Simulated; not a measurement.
# F_O in In2O3 (R-3c), charge +1, part 2 of 2

Wanted: the geometry of F_O at charge +1 in In2O3 (R-3c), and the states that it brings. We take a cell of 80 host atoms with 1 O taken out and 1 F put in.

Plane-wave PAW DFT, r2SCAN; relaxation and single points of a defect supercell at fixed charge in a uniform background.

So far: Set-up; Geometry, r2SCAN.

**3. Levels and charges at this geometry**

Level of this step: plane-wave PAW DFT, r2SCAN; single point of a charged defect supercell on the structure relaxed with r2SCAN; PAW set soft_1.

Defect states can disperse in a cell of this size, so the energy is taken again at a 2×2×2 shifted mesh, on the relaxed structure. This run also reports how far each state near the gap is spread.

The sampling is now a 2×2×2 shifted mesh.

Contents of qp1.point/input.yaml:

```yaml
crystal:
  checkpoint: "../qp1.relax.run"
  host: checkpoint
total_charge: 1
basis:
  ecutwfc: 500
  xc_grid: 2
hamiltonian:
  xc: r2scan
  pseudopotentials: { kind: paw, paw: { folder: soft_1 } }
kpoints:
  mp_grid: { grid: [2, 2, 2], shift: [0.5, 0.5, 0.5] }
scf:
  occupations: { method: fermi_dirac, width: 0.01 }
  max_iter: 80
output:
  forces: true
  eigenvalues: true
  charged_corrections:
    epsilon: [5.22, 5.22, 4.98]
    static_epsilon: [12.14, 12.14, 15.15]
    defect_position: [0.523294, 0.375, 0.726706]
  eigenstates: { localisation: true }
  populations: true
  band_densities: [{ bands: [v1, v1] }, { bands: [c1, c1] }]
  write_density: true
  write_potential: true
  volumetric_format: npy
checkpoint:
  read: "../qp1.relax.run"
  write: "../qp1.point.run"
  compress: false
  write_wavefunctions: false
  write_every: 100000
```

Started as:

```bash
> dft run input.yaml --threads 4 --pin off --max-ram 15073MiB --backend cpu --events-out ev --progress --plain --runs-dir out
```

Numbers of over 12 decimals in the logs are rounded to 6 here.

The log of the run:

```text
[...]
crystal.checkpoint: the structure is that of <dir>, a `relax` run, at its step 5: its result, under r2scan at a charge of 1 e; 80 atoms read, 0 with a starting moment; crystal.structure_sha256 for this input is
[...]
Crystal: 80 atoms, lattice volume = 1020.616 Å³
Basis set: ecut = 500 eV, 25859 PW (Γ), exchange–correlation on 180×180×180 points (8 copies of the dense FFT grid, shifted against one another)
Bands: 432, of which v1, the nominal top of the filled ones, is band 352 counted from 1 (351 counted from 0)
Symmetry: 1 space group operations
[...]
k-points: 4 of 8 (time reversal used)
[...]
SCF iter   6: F=-207146.005015 eV  HF=-207146.005015 eV  |F-HF|=9.14e-9  |Δ(HF+E_count)|=   2.27e-7  Δρ=1.96e-6  dr2=3.85e-8  dr2_τ=3.40e-9  ethr=1.42e-11  ⟨swp⟩=7.2  Hψ=11430  notcnv=0
SCF 1 converged in 6 iterations: F = -207146.005015 eV  dr2 = 3.85e-8
[...]
SCF converged after 6 iterations
Free energy (F): -207146.005015 eV
[...]
Internal energy: -207146.005015 eV  (E = F + TS)
E sigma→0 (E₀):  -207146.005015 eV
Fermi energy:    9.572048 eV
[...]
--- Forces (eV/Å), atoms counted from 1 ---
  atom   1  In     0.00043497     0.00201175     0.00079426
  atom   2  In    -0.00045461    -0.00594853     0.00411998
  [... 3 atoms left out ...]
  atom   6  O     -0.00971671     0.00653035    -0.00121930
  [... 4 atoms left out ...]
  atom  11  In     0.00650205     0.01075164     0.00810171
  atom  12  In     0.00938586     0.01261028    -0.01517183
  [... 5 atoms left out ...]
  atom  18  O      0.00371099     0.00888170    -0.00122637
  atom  19  O     -0.02147273     0.00332882     0.00063280
  [... 17 atoms left out ...]
  atom  37  O      0.01721188    -0.00694618     0.00981898
  atom  38  O      0.00175994     0.01573813     0.00026882
  [... 14 atoms left out ...]
  atom  53  In    -0.00523328    -0.00044683     0.01051321
  [... 1 atom left out ...]
  atom  55  F     -0.00206950    -0.00454785    -0.00110658
  [... 18 atoms left out ...]
  atom  74  In     0.01063988    -0.00848260    -0.01568293
  [... 6 atoms left out ...]
  max |Σ_I F_I| component: 5.02e-4 eV/Å
[...]
F Makov-Payne    = n/a  (the rows are of the electrons' constant alone; dft place-levels tells what screens the charge)
[...]
--- Band table (eV) ---
[...]
[... further k-points left out ...]
--- Löwdin populations: 80 sites ---
  site symbol       q [e]
     0     In     11.7318
     1     In     11.7302
  [... 3 atoms left out ...]
     5      O      6.7758
  [... 4 atoms left out ...]
    10     In     11.7227
    11     In     11.7227
  [... 5 atoms left out ...]
    17      O      6.7752
    18      O      6.7786
  [... 17 atoms left out ...]
    36      O      6.7759
    37      O      6.7752
  [... 14 atoms left out ...]
    52     In     11.7042
  [... 1 atom left out ...]
    54      F      7.4752
  [... 18 atoms left out ...]
    73     In     11.7042
  [... 6 atoms left out ...]
  spilling = 0.003633 (of n_electrons = 704.000000)
--- Band densities, each state counted as filled ---
  window                                       electrons  max residual (eV)  cut levels
  bands: [v1, v1]                               2.000000             2.1e-9           0
  bands: [c1, c1]                               2.000000             5.4e-5           0
```

Wall time 4.2 min (4 threads of Arm Neoverse V2, shared host); peak memory 9.5 GiB.

The column dr2 measures how far the density is from self-consistency, as an energy; F and HF (Harris–Foulkes) agree once it is small.

Under r2SCAN at a 2×2×2 shifted mesh the largest force component on this structure is 0.03 eV/Å.

From eigenstates.tsv, first k-point; energies on the run's zero. The participation number counts the atoms that a state is spread over, of 80; bands count from 0.

| spin | band | energy (eV) | occupation | participation | largest share on | share |
| --- | --- | --- | --- | --- | --- | --- |
| both | 346 | 8.385 | 2.00 | 42.9 | O19 | 0.05 |
| both | 347 | 8.399 | 2.00 | 43.9 | O28 | 0.04 |
| both | 348 | 8.409 | 2.00 | 39.9 | O25 | 0.05 |
| both | 349 | 8.437 | 2.00 | 44.0 | O29 | 0.04 |
| both | 350 | 8.441 | 2.00 | 32.3 | O30 | 0.06 |
| both | 351 | 8.450 | 2.00 | 36.5 | O49 | 0.05 |
| both | 352 | 10.678 | 0.00 | 79.5 | In11 | 0.02 |
| both | 353 | 12.501 | 0.00 | 79.1 | In11 | 0.02 |
| both | 354 | 13.740 | 0.00 | 47.4 | In12 | 0.06 |
| both | 355 | 13.769 | 0.00 | 58.8 | In53 | 0.04 |
| both | 356 | 13.784 | 0.00 | 64.5 | In74 | 0.03 |

Under r2SCAN at the first k-point of a 2×2×2 shifted mesh, the highest filled state is spread over 37 of 80 atoms, and the lowest empty one, 2.23 eV above it, is spread over 80 of 80 atoms.

Valence electrons by atom (Löwdin), nearest atoms first, with the excess over far atoms of the same element, which can also hold differences between inequivalent host sites (the log counts sites from 0):

| atom | distance from the centre (Å) | electrons | excess |
| --- | --- | --- | --- |
| F55 | 0.11 | 7.475 | - |
| In74 | 2.28 | 11.704 | -0.027 |
| In53 | 2.28 | 11.704 | -0.027 |
| In11 | 2.36 | 11.723 | -0.009 |
| In12 | 2.36 | 11.723 | -0.009 |
| O37 | 2.77 | 6.776 | -0.004 |
| O6 | 2.77 | 6.776 | -0.004 |
| O38 | 2.91 | 6.775 | -0.004 |

Smooth density of the highest filled band in the bc plane at fractional x = 0.523, through the centre, with atoms of O and In and F within 0.45 Å of it.

Values in units of 1e-2 Å⁻³, 13 rows by 16 columns, each cell a mean:
```
0.0 0.0 0.0 0.0 0.0 0.0 0.0 0.0 0.0 0.0 0.0 0.0 0.0 0.1 0.0 0.0
0.1 0.1 0.0 0.0 0.0 0.0 0.0 0.0 0.1 0.0 0.0 0.0 0.0 0.0 0.0 0.0
0.1 0.8 0.2 0.0 0.0 0.0 0.0 0.0 0.2 1.0 0.2 0.0 0.1 0.8 0.4 0.0
0.0 0.3 0.4 0.1 0.0 0.0 0.0 0.0 0.0 0.5 0.4 0.0 0.0 1.1 2.1 0.1
0.0 0.0 0.1 0.0 0.0 0.0 0.0 0.0 0.0 0.0 0.0 0.0 0.0 0.1 0.6 0.2
0.0 0.1 0.0 0.0 0.1 0.1 0.0 0.0 0.0 0.0 0.0 0.0 0.1 0.1 0.0 0.0
0.0 0.0 0.0 0.0 0.0 0.1 0.0 0.0 0.0 0.0 0.0 0.0 0.0 0.1 0.0 0.0
0.0 0.0 0.0 0.0 0.0 0.0 0.0 0.0 0.0 0.0 0.0 0.0 0.0 0.0 0.0 0.0
0.1 0.3 0.1 0.0 0.1 0.2 0.0 0.0 0.2 0.6 0.1 0.0 0.1 0.2 0.1 0.0
0.1 1.3 1.0 0.1 0.3 2.9 1.5 0.1 0.2 2.4 1.7 0.1 0.1 2.0 2.2 0.1
0.0 0.1 0.3 0.1 0.0 0.5 2.8 0.6 0.0 0.3 0.7 0.1 0.0 0.9 2.5 0.3
0.0 0.1 0.0 0.0 0.0 0.0 0.1 0.1 0.1 0.3 0.1 0.0 0.1 0.0 0.1 0.1
0.0 0.1 0.0 0.0 0.1 0.1 0.0 0.0 0.0 0.2 0.1 0.0 0.1 0.2 0.0 0.0
```
Columns run along b (11.6 Å), rows up along c (11.6 Å). Atoms in or near the plane, at fractional coordinates: O at (0.13, 0.27), O at (0.13, 0.77), O at (0.62, 0.27), O at (0.62, 0.77), In at (0.07, 0.07), O at (0.37, 0.23), In at (0.07, 0.57), F at (0.37, 0.72), In at (0.57, 0.07), O at (0.88, 0.23), O at (0.87, 0.73).

Smooth density of the lowest empty band in the bc plane at fractional x = 0.523, through the centre, with atoms of O and In and F within 0.45 Å of it.

Ten even steps from '0' (0.04 × 1e-2 Å⁻³) to '9' (2.79 × 1e-2 Å⁻³), each cell a mean:
```
000000000000000000000000000000000
000000000000001000000000000000000
000000000001111100000000000001110
000000000000111100000000000000110
001100000000001100010000000000000
001430000002200000033100000363000
000121000002750000002100000179400
010000000000131001100000000003300
000100000000000011111000000000000
000000000000000011100100000000000
010001000000000001110010000000000
001000000000000000111000000000000
000000000000000000000000000000000
000000000000000000000000000000000
000000000000111000000000000000110
000000000000011000000000000000110
000000000000000000010000000000000
001320000015410000023100000353000
000121000004971000001100000179400
000000000000241000000000000013310
000000000000000000000000000000000
000000000000000000000000000000000
010001000000000001100000000000000
001100000000000000010000000000000
```
Columns run along b (11.6 Å), rows up along c (11.6 Å). Atoms in or near the plane, at fractional coordinates: O at (0.13, 0.27), O at (0.13, 0.77), O at (0.62, 0.27), O at (0.62, 0.77), In at (0.07, 0.07), O at (0.37, 0.23), In at (0.07, 0.57), F at (0.37, 0.72), In at (0.57, 0.07), O at (0.88, 0.23), O at (0.87, 0.73).

Valence density in the bc plane at fractional x = 0.523, through the centre, with atoms of O and In and F within 0.45 Å of it. It is the smooth field of the valence electrons, not physical close to the nuclei.

Ten steps, logarithmic in the rise over the least value, from '0' (0 e/Å³) to '9' (11 e/Å³), each cell a mean:
```
000122211233321000001221112332100
000001110123332100000011011234320
111000000012333211100000001234431
223210000111222222322100011223332
245653101234321123565311123553221
135775311257863112577632124787521
124565421148996311356642113689742
333344321024786422334432111357753
466532111001244323565321100123433
368863111110001113687631111100112
146775212221000001467752222210000
012454212333210000134542223321000
000122111233321000001222112332100
000000100123442100000011111234320
110000000012443211100000001134431
223210001122233222332100011222332
245542111345432123565321123443221
135775311367863212477642124687521
124565421247986322356642113689752
333344321124676433333432111357753
466632111001234335765321100113333
368863111110001125787521111000112
146775212221000002577642222210000
012454212333210000134432123321000
```
Columns run along b (11.6 Å), rows up along c (11.6 Å). Atoms in or near the plane, at fractional coordinates: O at (0.13, 0.27), O at (0.13, 0.77), O at (0.62, 0.27), O at (0.62, 0.77), In at (0.07, 0.07), O at (0.37, 0.23), In at (0.07, 0.57), F at (0.37, 0.72), In at (0.57, 0.07), O at (0.88, 0.23), O at (0.87, 0.73).

**4. Outcome**

```
charge                                                                 : +1
total moment                                                           : none, the run has no spin polarisation
energy gained in the first finished relaxation of this state as set up : 2.18 eV, from the randomly displaced start
largest displacement from the ideal sites                              : 0.15 Å
neighbours of F55                                                      : In 2.23, In 2.23, In 2.44, In 2.44, O 2.86, O 2.86 Å
move of F55 off its site                                               : 0.10 Å
highest filled state at the first k-point                              : spread over 37 of 80 atoms
lowest empty state at the first k-point                                : 2.23 eV above it, spread over 80 of 80 atoms
```

What this shows: At charge +1 the cell relaxes by 2.18 eV from its start (a figure that depends in part on that start) in its first finished relaxation; after the last one (r2SCAN) atoms stand up to 0.15 Å from the ideal sites; at the first k-point the highest filled state is spread over 37 of 80 atoms and the lowest empty one lies 2.23 eV above it. The energy fell by 2.179 eV from the randomly displaced start; against the sites as typed, In74 ends farthest off, by 0.15 Å, once the mean shift is taken out. Keep in mind: r2SCAN makes the gap too small and tends to spread out bound carriers; spin–orbit coupling, which can matter with heavy atoms, is left out.

[Logs are printed without paths, hosts, clocks, repeated set-up lines and the standing remarks that a program may print on its own settings, such as how far it seeks lower states.]

[Hosts, paths, dates, database ids (printed as entryN), source tags and the programs' standing remarks are cut or masked in the printed files.]

[A defect's name tells the site on which it was built; relaxed atoms can leave that site.]

[For some hosts the program warned that the k-mesh of the response run may be too coarse for force constants and the static dielectric constant; such warnings are not shown here.]
